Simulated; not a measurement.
# Quasi-harmonic thermodynamics of EuO (Fm-3m), part 3 of 3

Aim: the lattice, expansion, heat capacity and bulk modulus of EuO as it warms.

DFT PBE+U, scalar-relativistic, plane waves, PAW.

So far, principal linear expansion coefficients at 298 K (× 1e-6/K): step 6 (the quasi-harmonic study) 18.5. Also isothermal bulk modulus at 298 K (GPa): step 6 76.8. The relaxed cell has a = 5.176 Å (conventional setting).

## Step 7: The quasi-harmonic study, q-mesh 4×4×4

The study relaxes the crystal at several strains, solves the phonons on some of them and minimises the free energy at each temperature (static energy, vibrations, the electrons in a metal, and PV under a set pressure); the q-mesh sets how far the force constants reach.

Contents of input.yaml:

```yaml
crystal:
  lattice:
    - [0.0, 2.5882215639, 2.5882215639]
    - [2.5882215639, 0.0, 2.5882215639]
    - [2.5882215639, 2.5882215639, 0.0]
  atoms:
    - { symbol: Eu, position: [0.0, 0.0, 0.0], spin: -7.44 }
    - { symbol: O, position: [0.5, 0.5, 0.5] }
kpoints:
  mp_grid: { grid: [12, 12, 12] }
hamiltonian:
  xc: pbe
  hubbard: { sites: [{ species: Eu, l: f, u_eff: 6.0 }] }
scf:
  occupations: { method: gaussian, width: 0.01 }
  convergence: { dr2_threshold: 1.0e-10 }
output:
  eigenvalues: true
  populations: true
magnetization:
  spin_polarized: true
phonons:
  method: dfpt
  qmesh: [4, 4, 4]
  temperatures: { t_max: 1200.0, t_step: 50 }
  thermal_expansion: {}
```

The run is started by

```bash
> dft run input.yaml --threads 4 --pin off --max-ram 8192MiB --backend cpu --events-out ev --progress --plain --runs-dir out
```

Numbers of over 12 decimals in the logs are rounded to 6 here.

Output:

```text
The last accepted step is kept in <dir> (removed where the run ends without a failure and the disk answers)
Eu: projections on atomic orbitals take those of the free atom [Kr 4d10] 4f7 5s2 5p6 5d0 6s2, of charge +0.00 (hamiltonian.pseudopotentials.projection_atoms); the dataset's partial waves leave at most 1.0e-3 of an orbital's norm unspanned inside its sphere
O: projections on atomic orbitals take those of the free atom [He] 2s2 2p4, of charge +0.00 (hamiltonian.pseudopotentials.projection_atoms); the dataset's partial waves leave at most 1.9e-8 of an orbital's norm unspanned inside its sphere
Engine: dft, aarch64-unknown-linux-gnu
Pseudopotentials: kind: paw
Pseudopotential: Eu, paw, valence charge 17, recommended cutoff 420 eV (normal), Eu.paw
Pseudopotential: O, paw, valence charge 6, recommended cutoff 420 eV (normal), O.paw
Functional definition: PBE
  parameter kappa = 0.804
  parameter beta = 0.066725
  exchange = pbe_x(kappa = kappa, mu = beta*pi^2/3)
  correlation = pbe_c(beta = beta)
Crystal: 2 atoms, lattice volume = 34.676 Å³
Basis set: ecut = 487.2 eV, 869 PW (Γ), exchange–correlation on 54×54×54 points (8 copies of the dense FFT grid, shifted against one another)
Bands: 20, of which v1, the nominal top of the filled ones, is band 12 counted from 1 (11 counted from 0)
Symmetry: 48 space group operations
Space group: Fm-3m (ITA 225), of the structure as read, at distance tolerance 3.3e-5 Å
Magnetic group: BNS 225.116 (UNI 1618), of the structure as read, at distance tolerance 3.3e-5 Å
k-points: 72 of 1728
Non-local potential: Eu, projectors of the file, l = 0: 3, l = 1: 2, l = 2: 2, l = 3: 3
Non-local potential: O, projectors of the file, l = 0: 2, l = 1: 2, l = 2: 1
PAW form: soft (Blöchl's): semilocal exchange-correlation on the pseudo side does not see the compensation charge
PAW one-centre angular grid: Eu, 590 points (default); XC on 64 Gauss nodes
PAW one-centre angular grid: O, 110 points (default); XC on 64 Gauss nodes
Initial density: superposition of atomic densities (chi_scale 0.1, normalization cell)
Starting moments: Σ|m| = 7.44 μB on 1 of 2 sites
Initial wavefunctions: pseudopotential atomic-orbital guess
Functional: x = pbe(κ = 0.804, μ = 0.219515), c = pbe(β = 0.066725)
SCF iter   1: F=—  HF=-9335.700802 eV  |F-HF|=—  |Δ(HF+E_count)|=         —  Δρ=3.34e-1 (↑2.60e-1 ↓3.34e-1)  dr2=7.28e0  dr2_m=2.69e1  M=-7.000 μB ∫|m|=7.216 μB  β_m=1.00  ethr=3.10e-3  ⟨swp⟩=6.0  Hψ=11820  notcnv=0
preconditioner: auto → none  [insulator: Δε(μ)=2.084 eV  Ē_g=15.265 eV  σ=0.010 eV  W_gap=1.00  n_scr=14 (ndim 8)  ℏωp=28.9 eV  f_vac=0.000  D(μ)=0.00/eV (n_scr^D=0)  ε∞_Penn≈4.6]
[...]
Per-site moments (μB) at R_I (Å): [(-6.763522, 1.067641), (0.083904, 1.067641)]
Free energy (F): -9336.568466 eV
Harris-Foulkes:  -9336.568466 eV  (|F-HF|=3.64e-12)
Internal energy: -9336.568466 eV  (E = F + TS)
E sigma→0 (E₀):  -9336.568466 eV
Fermi energy:    12.538795 eV
--- Per-component energies (eV) ---
  E_band       = 47.114540
  E_kinetic    = 526.889343
  E_local      = -1990.529093  (includes V_loc(G=0)·N_el)
  E_nonlocal   = 527.598338
  E_hartree    = 782.249029
  E_xc         = -252.138499
  E_vxc        = -298.538191  (∫ρ·V_xc dr)
  E_hubbard    = 0.204163  (on-site DFT+U / exact-exchange correction)
  E_vhub       = -20.502737  (the Hubbard potential's part of the band-sum identity)
  E_paw        = -6549.116104  (= ΣΔE_a)
  E_vpaw       = -262.302344  (= ΣTr[D̂ρ^β])
  E_aug_tail   = 0.001168  (compensation charges beyond the density's cutoff)
  E_ewald      = -2381.726810
  E_smearing   = -0.000000  (= −TS)
  E_closure    = -0.000000  (closes the sum)
  Σ components = -9336.568466   (vs F -9336.568466, Δ=0.00e0)
--- Forces (eV/Å), atoms counted from 1 ---
  atom   1  Eu    -0.00000000     0.00000000     0.00000000
  atom   2  O      0.00000000     0.00000000     0.00000000
  max |Σ_I F_I| component: 3.07e-29 eV/Å
--- Stress (GPa, compression-positive) ---
        0.016618       0.000000       0.000000
       -0.000000       0.016618       0.000000
        0.000000       0.000000       0.016618
  P = ⅓ Tr σ = 0.0166 GPa (0.166 kbar)
--- Band table (eV; the first three rows and the last of 144) ---
  k-point 0 ↑: bands = [... 8 lower, 14.3312, 16.6186, 16.6186, 16.6186, 18.9416, 18.9416, 20.8167, 22.3079, ... 4 higher]
  k-point 1 ↑: bands = [... 8 lower, 14.6700, 16.5211, 16.7563, 16.7563, 19.1285, 19.1285, 21.0343, 22.2925, ... 4 higher]
  k-point 2 ↑: bands = [... 8 lower, 15.5198, 16.3863, 17.1543, 17.1543, 19.6407, 19.6407, 21.4657, 22.2485, ... 4 higher]
  k-point 71 ↓: bands = [... 8 lower, 11.3864, 11.3864, 11.4814, 11.4814, 11.5281, 11.5628, 11.6670, 15.7806, ... 4 higher]
Occupation matrices written to <dir>
── thermal expansion: 3 new cells, 3 in all ──
thermal expansion: relaxation of cell 2
thermal expansion: relaxation of cell 3
── thermal expansion: 2 new cells, 5 in all ──
thermal expansion: relaxation of cell 4
thermal expansion: lower-state search of cell 4
thermal expansion: electrons of cell 4
thermal expansion: phonons of cell 4
thermal expansion: relaxation of cell 5
thermal expansion: electrons of cell 1
thermal expansion: electrons of cell 2
thermal expansion: electrons of cell 3
thermal expansion: electrons of cell 5
thermal expansion: phonons of cell 5
── thermal expansion: 7 new cells, 12 in all ──
thermal expansion: relaxation of cell 6
thermal expansion: relaxation of cell 7
thermal expansion: relaxation of cell 8
thermal expansion: relaxation of cell 9
thermal expansion: relaxation of cell 10
thermal expansion: relaxation of cell 11
thermal expansion: relaxation of cell 12
thermal expansion: electrons of cell 6
thermal expansion: electrons of cell 7
thermal expansion: electrons of cell 8
thermal expansion: electrons of cell 9
thermal expansion: electrons of cell 10
thermal expansion: electrons of cell 11
thermal expansion: electrons of cell 12
thermal expansion: phonons of cell 6
thermal expansion: phonons of cell 7
[key lines of the parts left out:]
SCF converged after 17 iterations
Magnetization: -7.0000 μB (8.0000 up, 15.0000 down)
```

The job ended after 42 min (4 threads of Arm Neoverse V2, shared host; peak memory 5.9 GiB).

The run was cut off at its time limit.

## Step 8: Outcome

| Item | Value |
| --- | --- |
| settings of these figures | PBE+U, 487.2 eV, k 12×12×12, q 2×2×2 |
| volume expansion coefficient at 298 K | 55.59 1e-6/K |
| C_P at 298 K | 23.89 J/mol-atom/K |
| entropy at 298 K | 33.57 J/mol-atom/K |
| isothermal bulk modulus at 298 K | 76.78 GPa |
| Grüneisen parameter at 298 K | 1.960 |
| volume at 298 K | 17.65 Å³/atom |
| principal linear expansion coefficients at 298 K | 18.53, 18.53, 18.53 1e-6/K |

What this shows: Near room temperature EuO expands by 55.6 × 10⁻⁶/K in volume by PBE+U, with C_P = 23.9 J/(mol K) per mole of atoms and B_T = 76.8 GPa. At some temperatures (first at 1000 K) the program's own estimate of the fit error is large against the linear coefficients, so those rows are unreliable. The q-mesh is coarse, and the expansion can converge slowly with it. Between 298.15 and 1100 K the bulk modulus falls by 78 % and the Grüneisen parameter grows; in this range the quasi-harmonic approximation, which lacks anharmonicity at fixed volume, tends to overshoot. C_P at room temperature is 96 % of the classical 3R an atom; C_V is 93 %, and the rest is expansion work. Above 1100 K the study finds no volume of rest, and gives nothing there: the quasi-harmonic free energy has lost its minimum, and the figures just below are already near that breakdown. The program warned that the q-mesh is narrow for a crystal with a gap, so the expansion can be far off. The magnetic or orbital state was not searched exhaustively and may not be the lowest.

[Logs are printed without paths, hosts, clocks, repeated set-up lines and the standing remarks that a program may print on its own settings, such as how far it seeks lower states.]

[Hosts, paths, dates, database ids (printed as entryN), source tags and the programs' standing remarks are cut or masked in the printed files.]

[A step with changed settings may run another functional than the one named; its input shows which.]
